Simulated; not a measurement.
# NbS2Br2 (layers cut from the bulk crystal): band gap by G0W0 on PBEsol, part 3 of 3

Wanted: the gap of NbS2Br2 (layers cut from the bulk crystal) with a many-body correction, and the time that it takes.

PBEsol, then G0W0 on it, plane waves, PAW. Known limits of the many-body steps: finite bands, screening cutoff and k mesh; no spin-orbit coupling in G0W0; screening cutoff under 40 eV in some runs.

So far. Step 3 (The PBEsol band structure): Over mesh and path the gap is 1.555 eV, from k = (0.300, 0.000, 0.000) to k = (0.500, 0.000, 0.000). The least direct gap found is 1.590 eV, at k = (0.500, 0.000, 0.000). On the 3×3×1 mesh alone the same run gives 1.655 eV, so that mesh misses an edge of PBEsol: 1.655 − 1.555 = +0.100 eV. The program's warnings for this run: structure snapped to symmetry; xc potential rough in thin density.

### 5. Spin-orbit coupling

This run has two-component orbitals with spin-orbit coupling.

This step: DFT, PBEsol with spin-orbit coupling, plane waves, PAW.

input.yaml reads:

```yaml
crystal:
  lattice:
    - [6.4419840823, 0.0276208804, 0.0]
    - [-3.2394541208, 5.5619799181, 0.0]
    - [0.0, 0.0, 31.3]
  atoms:
    - { symbol: S, position: [0.0861998227, 0.9480282165, 0.4354564145] }
    - { symbol: Br, position: [0.4929014126, 0.8049066998, 0.4507715861] }
    - { symbol: Br, position: [0.6794988913, 0.3982061507, 0.4507718305] }
    - { symbol: S, position: [0.0862014239, 0.2016782391, 0.4732331204] }
    - { symbol: Nb, position: [0.3400229658, 0.043766406, 0.4999999836] }
    - { symbol: Nb, position: [0.8323774702, 0.789944918, 0.5000000164] }
    - { symbol: S, position: [0.0861990121, 0.6320330849, 0.5267668796] }
    - { symbol: Br, position: [0.4929015447, 0.4355051733, 0.5492281695] }
    - { symbol: Br, position: [0.6794990234, 0.0288046242, 0.5492284139] }
    - { symbol: S, position: [0.0862006133, 0.8856831075, 0.5645435855] }
  periodic: [true, true, false]
kpoints:
  mp_grid: { grid: [3, 3, 1] }
  band_path:
    path:
      - [0.0, 0.0, 0.0]
      - [0.5, 0.0, 0.0]
      - [0.3333333333, 0.3333333333, 0.0]
      - [0.3, 0.0, 0.0]
    npoints: 1
hamiltonian:
  xc: pbesol
scf:
  occupations: { method: fixed }
  n_extra_bands: 14
magnetization:
  noncollinear: true
  spin_orbit: true
output:
  eigenvalues: true
  forces: true
  stress: true
  write_density: true
  write_potential: true
  elf: true
  volumetric_format: npy
```

The run is started by

```
dft run input.yaml --threads 4 --pin off --max-ram 17510MiB --backend cpu --events-out ev --progress --plain --runs-dir out
```

Numbers of over 12 decimals in the logs are rounded to 6 here.

Output:

```text
[...]
non-collinear run that drives no moment, with spin-orbit: no starting moment large enough to seed its density (crystal.atoms[].spin), no starting occupations that ask for one, no magnetisation constraint and no magnetic field, so the semilocal B_xc is pinned to zero
Crystal: 10 atoms, lattice volume = 1124.285 Å³
Basis set: ecut = 420 eV, 22045 PW (Γ), exchange–correlation on 90×90×432 points (8 copies of the dense FFT grid, shifted against one another)
Bands: 92, of which v1, the nominal top of the filled ones, is band 78 counted from 1 (77 counted from 0)
Symmetry: 4 space group operations + 4 with time reversal
[...]
k-points: 4 of 9
Projection manifold: j_resolved (fully-relativistic pseudo-atomic orbitals)
[...]
SCF iter   1: F=—  HF=-23491.633735 eV  |F-HF|=—  |Δ(HF+E_count)|=         —  Δρ=2.46e-2  dr2=9.83e0  dr2_m=0.00e0 (ungated)  ethr=3.10e-3  |M|=0.00e0 ∫|m|=0.00e0 μB  |m|>n=0.0e0 m-floor=0.0e0 τ_xc=0.0e0  β_m=0.30  ⟨swp⟩=6.8  Hψ=1117  notcnv=0  defer=36
[...]
spin=Noncollinear: Resta preconditioning applied to the charge; magnetization (m_x, m_y, m_z) channels mix plain (no charge-response kernel on spin).
SCF iter   2: F=—  HF=-23489.327612 eV  |F-HF|=—  |Δ(HF+E_count)|=    2.31e0  Δρ=1.14e-2  dr2=1.72e0  dr2_m=0.00e0 (ungated)  ethr=3.10e-3  |M|=0.00e0 ∫|m|=0.00e0 μB  |m|>n=0.0e0 m-floor=0.0e0 τ_xc=0.0e0  β_m=0.34  ⟨swp⟩=4.0  Hψ=397  notcnv=0  defer=36
[...]
site 6: m = (+0.0000, +0.0000, +0.0000) μB, |m| = 0.0000 μB  (R = 0.83 Å)
  site 7: m = (+0.0000, +0.0000, +0.0000) μB, |m| = 0.0000 μB  (R = 1.11 Å)
  site 8: m = (+0.0000, +0.0000, +0.0000) μB, |m| = 0.0000 μB  (R = 1.11 Å)
  site 9: m = (+0.0000, +0.0000, +0.0000) μB, |m| = 0.0000 μB  (R = 0.83 Å)
Free energy (F): -23488.794423 eV
[...]
Internal energy: -23488.794423 eV  (E = F + TS)
E sigma→0 (E₀):  -23488.794423 eV
Fermi energy:    -5.531575 eV
[...]
--- Forces (eV/Å), atoms counted from 1 ---
  atom   1  S      0.00295814    -0.00507899    -0.05339051
  atom   2  Br     0.00223230     0.00269787    -0.04581838
  atom   3  Br    -0.00344804    -0.00061051    -0.04581838
  atom   4  S      0.00322460    -0.00553649    -0.02271041
  atom   5  Nb    -0.00686534    -0.00399856     0.00000000
  atom   6  Nb     0.00686534     0.00399856    -0.00000000
  atom   7  S     -0.00322460     0.00553649     0.02271041
  atom   8  Br     0.00344804     0.00061051     0.04581838
  atom   9  Br    -0.00223230    -0.00269787     0.04581838
  atom  10  S     -0.00295814     0.00507899     0.05339051
  max |Σ_I F_I| component: 3.47e-18 eV/Å
--- 2D stress c σ (N/m, compression-positive) ---
        0.913364      -0.018974       0.000000
       -0.018974       0.934890       0.000000
        0.000000       0.000000       0.000000
  P = ½ c Tr σ = 0.9241 N/m
--- Band table (eV) ---
  k-point 0: bands = [... 74 lower, -6.4443, -6.4443, -5.6218, -5.6218, -3.7081, -3.7081, -3.1214, -3.1214, ... 10 higher]
  k-point 1: bands = [... 74 lower, -6.3207, -6.3207, -5.5597, -5.5597, -3.5979, -3.5979, -3.3148, -3.3148, ... 10 higher]
  k-point 2: bands = [... 74 lower, -6.4372, -6.4372, -5.5316, -5.5316, -3.8819, -3.8819, -3.2382, -3.2382, ... 10 higher]
  k-point 3: bands = [... 74 lower, -6.3056, -6.3056, -5.5717, -5.5717, -3.4582, -3.4582, -3.3941, -3.3941, ... 10 higher]
[key lines of the parts left out:]
SCF converged after 10 iterations
Magnetization: |M| = 0.0000 μB,  M = (+0.0000, +0.0000, +0.0000) μB
```

It took 88 s on 4 threads of Arm Neoverse V2, shared host; peak memory 5 GiB; 5.6 min of CPU time.

This step gave:

| Item | Value |
| --- | --- |
| gap | 1.550 eV |
| valence top at | k = (0.300, 0.000, 0.000) |
| conduction bottom at | M |
| least direct gap | 1.584 eV |
| cell height | 31.30 Å |
| thickness between outer atoms | 4.040 Å |
| ionisation potential (top face) | 5.527 eV |
| electron affinity (top face) | 3.977 eV |

Over mesh and listed points the gap is 1.550 eV, from k = (0.300, 0.000, 0.000) to k = (0.500, 0.000, 0.000). The least direct gap found is 1.584 eV, at k = (0.500, 0.000, 0.000). On the 3×3×1 mesh alone the same run gives 1.650 eV, so that mesh misses an edge of PBEsol+SOC: 1.650 − 1.550 = +0.100 eV. PBEsol+SOC against PBEsol: 1.550 − 1.555 = −0.005 eV, with the same mesh, set of files (read in its fully relativistic form for the spin-orbit run) and cutoff, and both edges at the same k points. The spin-orbit run sees mesh and listed points alone, so its gap is an upper bound: the coupling can move an edge off these points, and the change over the zone, its sign included where it is small, is not known. The program's warnings for this run: structure snapped to symmetry; xc potential rough in thin density.

### 6. Side by side

Each gap is the least one over the points named; times are wall times on shared hosts, not benchmarks. A G0W0 time includes the run's own self-consistent start. Runs with listed points see these and the mesh alone, so an edge that moves elsewhere is missed. Rows marked * are further runs, not shown as steps, whose inputs differ from the G0W0 step on the same start in the columns given; solver thresholds can differ too.

```
       level   mesh       files, cutoff  bands summed, screening                         points  gap (eV)            valence top      conduction bottom  least direct gap (eV)     time
      PBEsol  3×3×1  soft_2 PAW, 420 eV                        -                  mesh and path     1.555  (0.300, 0.000, 0.000)  (0.500, 0.000, 0.000)                  1.590     17 s
  PBEsol+SOC  3×3×1  soft_2 PAW, 420 eV                        -         mesh and listed points     1.550  (0.300, 0.000, 0.000)  (0.500, 0.000, 0.000)                  1.584     88 s
G0W0@PBEsol*  3×3×1  soft_2 PAW, 420 eV               417, 28 eV  all 4 irreducible mesh points     3.052  (0.333, 0.000, 0.000)  (0.333, 0.000, 0.000)                  3.052  2.5 min
 G0W0@PBEsol  3×3×1  soft_2 PAW, 420 eV               941, 50 eV  all 4 irreducible mesh points     3.115  (0.333, 0.000, 0.000)  (0.333, 0.000, 0.000)                  3.115  9.8 min
```

### 7. Results

| Property | Result |
| --- | --- |
| PBEsol gap over mesh and path | 1.555 eV, from k = (0.300, 0.000, 0.000) to k = (0.500, 0.000, 0.000) |
| G0W0@PBEsol gap over all 4 irreducible mesh points | 3.115 eV, direct, at k = (0.333, 0.000, 0.000) |
| PBEsol+SOC gap over mesh and listed points | 1.550 eV |
| GW settings | 3×3×1 mesh, 902 empty bands, screening to 50 eV |
| known limits | finite bands, screening cutoff and k mesh; no spin-orbit coupling in G0W0; screening cutoff under 40 eV in some runs |

In words: Over all 4 irreducible mesh points the G0W0 gap is 3.115 eV, direct, at k = (0.333, 0.000, 0.000). The PBEsol gap of this run on the mesh is 1.655 eV. The two states that bound the G0W0 gap lie that far apart at the start, so the correction of the gap is 3.115 − 1.655 = +1.460 eV. The valence state moves by −5.763 − (−5.538) = −0.225 eV and the conduction state by −2.648 − (−3.883) = +1.235 eV, on the run's own scale; with 417 bands the edge states move by +0.102 and +1.499 eV, so the split between the edges depends on the bands and cutoff. Over mesh and path, PBEsol puts the valence top at k = (0.300, 0.000, 0.000) and conduction bottom at k = (0.500, 0.000, 0.000), where no G0W0 correction was computed. The G0W0 gap over the whole zone is therefore not known from this run; at its settings it can only be equal to or under the 3.115 eV found, and no correction is carried over from another point. For the start itself the gap is 1.555 eV over mesh and path and 1.655 eV on the mesh of the G0W0 run. From 417 bands and 28 eV to 941 bands and 50 eV the gap moves by 3.115 − 3.052 = +0.063 eV; bands and screening cutoff rise together, so their parts are not told apart. Two runs can't test a law of convergence, so the limit is not known. PBEsol+SOC against PBEsol: 1.550 − 1.555 = −0.005 eV, with the same mesh, set of files (read in its fully relativistic form for the spin-orbit run) and cutoff, and both edges at the same k points. The spin-orbit run sees mesh and listed points alone, so its gap is an upper bound: the coupling can move an edge off these points, and the change over the zone, its sign included where it is small, is not known. What spin-orbit coupling does to the G0W0 levels was not computed, so no sum with the G0W0 gap is formed. For the G0W0 step: the program's warnings for this run: structure snapped to symmetry. For the further run with 417 bands on the 3×3×1 mesh, the program warns: structure snapped to symmetry. The G0W0 runs are scalar-relativistic. No pair of G0W0 runs that differ in the mesh alone is shown (3×3×1 is a supercell whose nearest images lie 19 Å apart), so the error from the mesh is not known here. G0W0 is shown with one set of atomic data (soft_2 PAW), so the error from the files is not known here. A screening cutoff under 40 eV is crude: G0W0@PBEsol with 417 bands at 28 eV.

[Paths, hosts, dates, memory and timing lines, banners, echoed tables and standing remarks are left out of the program output.]

[Logs are printed without paths, hosts, clocks, repeated set-up lines and the standing remarks that a program may print on its own settings, such as how far it seeks lower states.]

[Runs of the session that timed out or met a known fault of the program may be left out.]

[Cells called generated may have been cut or substituted from an entry of the Crystallography Open Database or the Materials Project.]

[Hosts, paths, dates, database ids (printed as entryN), source tags and the programs' standing remarks are cut or masked in the printed files.]
